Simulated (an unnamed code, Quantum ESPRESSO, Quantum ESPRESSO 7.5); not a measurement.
# The work function of V(100), 7 layers, level by level

How much energy does it take to lift an electron out of V(100), 7 layers, and how far do the settings matter?

Method: plane-wave DFT, PBE, GBRV ultrasoft pseudopotentials (cross-check by the unnamed code with PAW datasets), in Quantum ESPRESSO 7.5.

**What experiment says.**

For V (polycrystalline sample, no single face), “Anisotropic work function of elemental crystals” (2019, arxiv:1902.07811) quotes earlier work: work function, loosely compared (polycrystalline sample, no single face) 4.3 eV.

## (1) The structure

The cell holds 7 atoms: 7 V. Cell: a = 3.020 Å, b = 3.020 Å, c = 25.060 Å, α = 90.0°, β = 90.0°, γ = 90.0°. It derives from V. Vacuum lies along c.

This run has no spin polarisation, although V can carry a moment. A spin-polarised state was not tried and may lie lower.

## (2) Relaxing the ions

The free layers are relaxed; atoms flagged 0 0 0 stay at their bulk places.

Contents of relax.in:

```
&control
  prefix = 'relax'
  outdir = './out'
  pseudo_dir = './pseudo'
  nstep = 40
  forc_conv_thr = 0.001
  calculation = 'relax'
/
&system
  ibrav = 0
  nat = 7
  ntyp = 1
  ecutwfc = 40
  ecutrho = 200
  occupations = 'smearing'
  smearing = 'mv'
  degauss = 0.02
/
&electrons
  conv_thr = 1e-07
  mixing_beta = 0.4
  electron_maxstep = 120
  mixing_mode = 'local-TF'
/
&ions
/
ATOMIC_SPECIES
  V   50.9415  v_pbe_v1.4.uspp.F.UPF
CELL_PARAMETERS angstrom
  3.02000000000000 0.00000000000000 0.00000000000000
  0.00000000000000 3.02000000000000 0.00000000000000
  0.00000000000000 0.00000000000000 25.06000000000000
ATOMIC_POSITIONS crystal
  V   0.000000000000 0.000000000000 0.319233838787
  V   0.500000000000 0.500000000000 0.379489225858
  V   0.000000000000 0.000000000000 0.439744612929 0 0 0
  V   0.500000000000 0.500000000000 0.500000000000 0 0 0
  V   0.000000000000 0.000000000000 0.560255387071 0 0 0
  V   0.500000000000 0.500000000000 0.620510774142
  V   0.000000000000 0.000000000000 0.680766161213
K_POINTS automatic
  8 8 1 0 0 0
```

Started as:

```
> OMP_NUM_THREADS=1 mpirun -n 4 pw.x -nk 4 -in relax.in > relax.out
```

The program printed:

```text
Program PWSCF v.7.5 starts
[citation notice left out]

     Parallel version (MPI & OpenMP), running on       4 processor cores
     Number of MPI processes:                 4
     Threads/MPI process:                     1

     MPI processes distributed on     1 nodes
[...]
Current dimensions of program PWSCF are:
     Max number of different atomic species (ntypx) = 10
     Max number of k-points (npk) =  40000
     Max angular momentum in pseudopotentials (lmaxx) =  4
     Message from routine setup:
     using ibrav=0 with symmetry is DISCOURAGED, use correct ibrav instead

     K-points division:     npool     =       4
     Subspace diagonalization in iterative solution of the eigenvalue problem:
     a serial algorithm will be used

     G-vector sticks info
     --------------------
     sticks:   dense  smooth     PW     G-vecs:    dense   smooth      PW
     Sum         517     421    137                73609    52835    9395

     Using Slab Decomposition

     bravais-lattice index     =            0
     lattice parameter (alat)  =       5.7070  a.u.
     unit-cell volume          =    1542.3806 (a.u.)^3
     number of atoms/cell      =            7
     number of atomic types    =            1
     number of electrons       =        91.00
     number of Kohn-Sham states=           55
     kinetic-energy cutoff     =      40.0000  Ry
     charge density cutoff     =     200.0000  Ry
     scf convergence threshold =      1.0E-07
     mixing beta               =       0.4000
     number of iterations used =            8  local-TF  mixing
     energy convergence thresh.=      1.0E-04
     force convergence thresh. =      1.0E-03
     Exchange-correlation=  SLA  PW   PBX  PBC
                           (   1   4   3   4   0   0   0)
     nstep                     =           40

     celldm(1)=   5.706973  celldm(2)=   0.000000  celldm(3)=   0.000000
     celldm(4)=   0.000000  celldm(5)=   0.000000  celldm(6)=   0.000000

     crystal axes: (cart. coord. in units of alat)
               a(1) = (   1.000000   0.000000   0.000000 )
               a(2) = (   0.000000   1.000000   0.000000 )
               a(3) = (   0.000000   0.000000   8.298013 )

     reciprocal axes: (cart. coord. in units 2 pi/alat)
               b(1) = (  1.000000  0.000000  0.000000 )
               b(2) = (  0.000000  1.000000  0.000000 )
               b(3) = (  0.000000  0.000000  0.120511 )

     PseudoPot. # 1 for V  read from file:
     ./pseudo/v_pbe_v1.4.uspp.F.UPF
     Pseudo is Ultrasoft + core correction, Zval = 13.0
     Generated by new atomic code, or converted to UPF format
     Using radial grid of  853 points,  6 beta functions with:
                l(1) =   0
                l(2) =   0
                l(3) =   1
                l(4) =   1
                l(5) =   2
                l(6) =   2
     Q(r) pseudized with  8 coefficients,  rinner =    1.100   1.100   1.100
                                                       1.100   1.100

     atomic species   valence    mass     pseudopotential
     V                13.00    50.94150     V ( 1.00)

     16 Sym. Ops., with inversion, found

   Cartesian axes

     site n.     atom                  positions (alat units)
         1        V      tau(   1) = (   0.0000000   0.0000000   2.6490066  )
         2        V      tau(   2) = (   0.5000000   0.5000000   3.1490066  )
         3        V      tau(   3) = (   0.0000000   0.0000000   3.6490066  )
         4        V      tau(   4) = (   0.5000000   0.5000000   4.1490066  )
         5        V      tau(   5) = (   0.0000000   0.0000000   4.6490066  )
         6        V      tau(   6) = (   0.5000000   0.5000000   5.1490066  )
         7        V      tau(   7) = (   0.0000000   0.0000000   5.6490066  )

     number of k points=    15  Marzari-Vanderbilt smearing, width (Ry)=  0.0200
                       cart. coord. in units 2pi/alat
        k(    1) = (   0.0000000   0.0000000   0.0000000), wk =   0.0312500
        k(    2) = (   0.0000000   0.1250000   0.0000000), wk =   0.1250000
        k(    3) = (   0.0000000   0.2500000   0.0000000), wk =   0.1250000
        k(    4) = (   0.0000000   0.3750000   0.0000000), wk =   0.1250000
        k(    5) = (   0.0000000  -0.5000000   0.0000000), wk =   0.0625000
        k(    6) = (   0.1250000   0.1250000   0.0000000), wk =   0.1250000
        k(    7) = (   0.1250000   0.2500000   0.0000000), wk =   0.2500000
        k(    8) = (   0.1250000   0.3750000   0.0000000), wk =   0.2500000
        k(    9) = (   0.1250000  -0.5000000   0.0000000), wk =   0.1250000
        k(   10) = (   0.2500000   0.2500000   0.0000000), wk =   0.1250000
[...]
k(   15) = (  -0.5000000  -0.5000000   0.0000000), wk =   0.0312500

     Dense  grid:    73609 G-vectors     FFT dimensions: (  25,  25, 216)

     Smooth grid:    52835 G-vectors     FFT dimensions: (  24,  24, 192)

     Estimated max dynamical RAM per process >     139.32 MB

     Estimated total dynamical RAM >     503.37 MB

     Check: negative core charge=   -0.000004

     Initial potential from superposition of free atoms

     starting charge      90.9914, renormalised to      91.0000

     negative rho (up, down):  1.013E-02 0.000E+00
     Starting wfcs are   70 randomized atomic wfcs

     total cpu time spent up to now is        1.2 secs

     per-process dynamical memory:    73.6 Mb

     Self-consistent Calculation

     iteration #  1     ecut=    40.00 Ry     beta= 0.40
     Davidson diagonalization with overlap
     ethr =  1.00E-02,  avg # of iterations =  2.9

     negative rho (up, down):  1.143E-02 0.000E+00

     total cpu time spent up to now is        3.9 secs

     total energy              =   -1015.10754811 Ry
     estimated scf accuracy    <      16.20726526 Ry

     iteration #  2     ecut=    40.00 Ry     beta= 0.40
[...]
negative rho (up, down):  1.172E-02 0.000E+00

[...]
total energy              =   -1015.28438872 Ry
     estimated scf accuracy    <       1.40627846 Ry

     iteration #  3     ecut=    40.00 Ry     beta= 0.40
[...]
negative rho (up, down):  1.149E-02 0.000E+00

[...]
total energy              =   -1015.21962108 Ry
     estimated scf accuracy    <       0.64094384 Ry

     iteration #  4     ecut=    40.00 Ry     beta= 0.40
[...]
negative rho (up, down):  1.206E-02 0.000E+00

[...]
total energy              =   -1015.22535073 Ry
[...]
End of self-consistent calculation

[...]
the Fermi energy is     4.8321 ev

!    total energy              =   -1015.30579598 Ry
     estimated scf accuracy    <       0.00000002 Ry
     smearing contrib. (-TS)   =       0.00288788 Ry
     internal energy E=F+TS    =   -1015.30868386 Ry

     The total energy is F=E-TS. E is the sum of the following terms:
     one-electron contribution =   -8875.91275494 Ry
     hartree contribution      =    4441.02944640 Ry
     xc contribution           =    -137.04910746 Ry
     ewald contribution        =    3556.62373214 Ry

     convergence has been achieved in  19 iterations

     negative rho (up, down):  9.212E-03 0.000E+00

     Forces acting on atoms (cartesian axes, Ry/au):

     atom    1 type  1   force =     0.00000000    0.00000000    0.03401132
     atom    2 type  1   force =     0.00000000    0.00000000   -0.01392139
     atom    3 type  1   force =     0.00000000    0.00000000   -0.01316102
     atom    4 type  1   force =     0.00000000    0.00000000    0.00000000
     atom    5 type  1   force =     0.00000000    0.00000000    0.01316102
     atom    6 type  1   force =     0.00000000    0.00000000    0.01392139
     atom    7 type  1   force =     0.00000000    0.00000000   -0.03401132

     Total force =     0.051973     Total SCF correction =     0.000084
     Energy error            =      4.7E-03 Ry
     Gradient error          =      3.4E-02 Ry/Bohr

     number of scf cycles    =   3
     number of bfgs steps    =   2

     energy             old  =   -1015.3010507521 Ry
     energy             new  =   -1015.3057959777 Ry

     CASE: energy            _new < energy            _old

     new trust radius        =       0.0758913277 bohr
     new conv_thr            =       0.0000000340 Ry

ATOMIC_POSITIONS (crystal)
V                0.0000000000        0.0000000000        0.3228760032
V                0.5000000000        0.5000000000        0.3775971879
V                0.0000000000        0.0000000000        0.4397446129    0   0   0
V                0.5000000000        0.5000000000        0.5000000000    0   0   0
V                0.0000000000        0.0000000000        0.5602553871    0   0   0
V                0.5000000000        0.5000000000        0.6224028121
V                0.0000000000        0.0000000000        0.6771239968

[...]
NEW-OLD atomic charge density approx. for the potential

     Check: negative core charge=   -0.000004

     negative rho (up, down):  1.128E-02 0.000E+00

     total cpu time spent up to now is      169.8 secs

     per-process dynamical memory:    94.7 Mb

[...]
!    total energy              =   -1015.31074819 Ry
[...]
Total force =     0.033553     Total SCF correction =     0.000544
[...]
number of bfgs steps    =   3
[...]
energy             new  =   -1015.3107481899 Ry
[...]
new trust radius        =       0.1138369916 bohr
[...]
!    total energy              =   -1015.31388900 Ry
[...]
Total force =     0.020858     Total SCF correction =     0.000232
[...]
number of bfgs steps    =   4
[...]
energy             new  =   -1015.3138889969 Ry
[...]
new trust radius        =       0.0251064496 bohr
[...]
!    total energy              =   -1015.31436558 Ry
[...]
Total force =     0.020752     Total SCF correction =     0.000356
[...]
number of bfgs steps    =   5
[...]
energy             new  =   -1015.3143655756 Ry
[...]
new trust radius        =       0.0276170946 bohr
[...]
Self-consistent Calculation

     iteration #  1     ecut=    40.00 Ry     beta= 0.40
     Davidson diagonalization with overlap
     ethr =  1.00E-06,  avg # of iterations =  7.2

     negative rho (up, down):  9.430E-03 0.000E+00

     total cpu time spent up to now is      286.4 secs

     total energy              =   -1015.31431941 Ry
     estimated scf accuracy    <       0.01302858 Ry

[...]
iteration # 14     ecut=    40.00 Ry     beta= 0.40
[...]
negative rho (up, down):  9.362E-03 0.000E+00

[...]
End of self-consistent calculation

          k = 0.0000 0.0000 0.0000 (  6563 PWs)   bands (ev):

   -59.2400 -59.2399 -58.9484 -58.8810 -58.7213 -58.6667 -58.6550 -33.2048
   -33.2041 -33.0705 -33.0705 -33.0685 -33.0685 -32.8939 -32.8510 -32.8074
   -32.8074 -32.6675 -32.6675 -32.6356 -32.4813 -32.4473 -32.4473 -32.3648
   -32.3541 -32.3541 -32.3126 -32.3126  -1.4605  -0.6664   0.5509   1.7547
     1.8891   2.0497   2.1230   2.3876   2.4921   2.9367   4.1904   4.9086
     4.9252   5.0627   5.1529   5.1673   5.1673   5.2281   5.2281   5.3132
     5.3132   5.5006   5.5006   5.5814   5.7700   6.1800   6.1800

          k = 0.0000 0.1250 0.0000 (  6563 PWs)   bands (ev):

   -59.2331 -59.2330 -58.9383 -58.8769 -58.7231 -58.6717 -58.6621 -33.2249
   -33.2235 -33.0975 -33.0968 -33.0530 -33.0515 -32.9093 -32.8810 -32.7913
   -32.7657 -32.7561 -32.6634 -32.5425 -32.5318 -32.4551 -32.4220 -32.3851
   -32.3703 -32.3416 -32.3320 -32.3242  -1.1603  -0.3897   0.7768   1.8810
     2.0403   2.2127   2.2365   2.5299   2.5547   3.0719   4.1024   4.6821
     4.6842   4.7167   4.7688   4.9457   5.0500   5.0653   5.1681   5.3853
     5.4406   5.5680   5.6153   5.9477   6.1790   6.1947   6.2674

          k = 0.0000 0.2500 0.0000 (  6605 PWs)   bands (ev):

   -59.2162 -59.2161 -58.9109 -58.8661 -58.7296 -58.6847 -58.6808 -33.2732
   -33.2720 -33.1572 -33.1550 -33.0079 -33.0073 -32.9595 -32.9393 -32.7781
   -32.7632 -32.7453 -32.6510 -32.5301 -32.5200 -32.4763 -32.4250 -32.4148
   -32.4006 -32.3868 -32.3333 -32.3283  -0.3220   0.3523   1.3047   2.0381
     2.2495   2.3737   2.5157   2.6693   3.0860   3.6954   4.1558   4.2170
     4.2672   4.3939   4.4577   4.5772   4.6470   5.0470   5.0668   5.2743
     5.3051   6.1050   6.1296   6.1413   6.1502   6.3616   6.5332

          k = 0.0000 0.3750 0.0000 (  6620 PWs)   bands (ev):

   -59.1988 -59.1988 -58.8752 -58.8534 -58.7441 -58.7002 -58.7001 -33.3209
   -33.3117 -33.2208 -33.2144 -33.0023 -32.9951 -32.9575 -32.9574 -32.8275
   -32.7452 -32.6770 -32.6307 -32.5457 -32.5152 -32.5027 -32.4727 -32.4637
   -32.4162 -32.3848 -32.3393 -32.3258   0.8444   1.2364   1.6521   2.0315
     2.2632   2.3964   2.5673   3.2700   3.6823   3.8014   3.9703   4.0421
     4.2130   4.2885   4.2948   4.6355   4.8184   4.9636   5.0639   5.1263
     5.6479   5.7509   6.2226   6.3124   6.4193   6.5105   6.6903

          k = 0.0000-0.5000 0.0000 (  6608 PWs)   bands (ev):

   -59.1915 -59.1915 -58.8547 -58.8473 -58.7571 -58.7075 -58.7071 -33.3382
   -33.3249 -33.2507 -33.2408 -33.0274 -33.0061 -32.9346 -32.9346 -32.8497
   -32.7445 -32.6223 -32.6148 -32.5714 -32.5320 -32.5065 -32.5057 -32.4716
   -32.4352 -32.3661 -32.3534 -32.3207   1.6528   1.7739   1.7865   1.8706
     1.9988   2.4539   2.5247   3.6901   3.7363   3.8115   3.9617   3.9626
     4.1045   4.1210   4.2117   4.7900   4.7908   4.9624   5.0516   5.4523
     5.5457   6.0428   6.1589   6.4424   6.5797   6.8069   6.9195

          k = 0.1250 0.1250 0.0000 (  6600 PWs)   bands (ev):

   -59.2269 -59.2268 -58.9289 -58.8729 -58.7247 -58.6757 -58.6681 -33.2322
   -33.2312 -33.1041 -33.1016 -33.0760 -33.0720 -32.8953 -32.8842 -32.8400
   -32.7624 -32.7259 -32.6895 -32.5396 -32.5083 -32.4592 -32.4342 -32.4150
   -32.3611 -32.3593 -32.3402 -32.3146  -0.8698  -0.1153   1.0154   2.0540
     2.2205   2.3483   2.4036   2.6689   2.6872   3.0727   3.9750   4.3167
     4.3373   4.5824   4.8193   4.8535   4.9165   5.1130   5.1323   5.3047
     5.3080   5.3971   5.6569   6.0621   6.1716   6.3975   6.3982

[...]
k = 0.1250 0.3750 0
[key lines of the parts left out:]
total energy              =   -1015.31504973 Ry
the Fermi energy is     4.8558 ev
convergence has been achieved in  10 iterations
```

Wall time 7.6 min (4 MPI ranks of Arm Neoverse V2, shared host); peak memory 0.7 GiB.

The steps of the relaxation:

```
step  energy less that of the first step (eV)  largest force (eV/Å)
   1                                   0.0000                1.1826
   2                                  -0.0738                1.0411
   3                                  -0.1383                0.8745
   4                                  -0.2057                0.6059
   5                                  -0.2484                0.3365
   6                                  -0.2549                0.3618
   7                                  -0.2642                0.3426
   8                                  -0.2780                0.2585
   9                                  -0.2884                0.0802
  10                                  -0.2891                0.0157
```

The atoms that moved most (Å):

```
atom     dx     dy      dz  length
  V7  0.000  0.000  -0.233   0.233
  V1  0.000  0.000   0.233   0.233
  V6  0.000  0.000  -0.010   0.010
  V2  0.000  0.000   0.010   0.010
```

The relaxed structure:

```cif
data_structure
_symmetry_space_group_name_H-M 'P 1'
_symmetry_Int_Tables_number 1
_cell_length_a 3.0200
_cell_length_b 3.0200
_cell_length_c 25.0600
_cell_angle_alpha 90.000
_cell_angle_beta 90.000
_cell_angle_gamma 90.000
_cell_volume 228.56
loop_
_atom_site_label
_atom_site_type_symbol
_atom_site_fract_x
_atom_site_fract_y
_atom_site_fract_z
_atom_site_occupancy
V1 V 0.00000 0.00000 0.32852 1
V2 V 0.50000 0.50000 0.37989 1
V3 V 0.00000 0.00000 0.43974 1
V4 V 0.50000 0.50000 0.50000 1
V5 V 0.00000 0.00000 0.56026 1
V6 V 0.50000 0.50000 0.62011 1
V7 V 0.00000 0.00000 0.67148 1
```

The relaxation lowers the energy by 41 meV an atom. On the free atoms the largest force ends at 0.016 eV/Å.

Read from the output:

| Item | Value |
| --- | --- |
| free energy | -13814.0898 eV |
| Fermi energy | 4.852 eV |

The program's own clock; routines nest. Time by routine:

```
     routine  wall time (s)   calls
       PWSCF          453.8       1
   electrons          447.2      10
     c_bands          341.8     164
     cegterg          316.9     656
       h_psi          190.1    3507
        fftw          147.1  221052
    vloc_psi            136    3507
    sum_band          48.79     164
     mix_rho          39.79     164
      calbec          38.63    4323
  add_vuspsi          26.75    3507
       s_psi          26.69    3507
h_psi:calbec          26.39    3507
        ffts          22.59   18644
```

(Part 1 of 6 ends here.)

[Logs are printed without paths, hosts, clocks, repeated set-up lines and the standing remarks that a program may print on its own settings, such as how far it seeks lower states.]

[Hosts, paths, dates, database ids (printed as entryN), source tags and the programs' standing remarks are cut or masked in the printed files.]

[Maps of the electrostatic potential energy from the unnamed code leave out the sawtooth potential of an applied field or a dipole correction, so their vacuum need not be flat; planar profiles and work functions include it.]
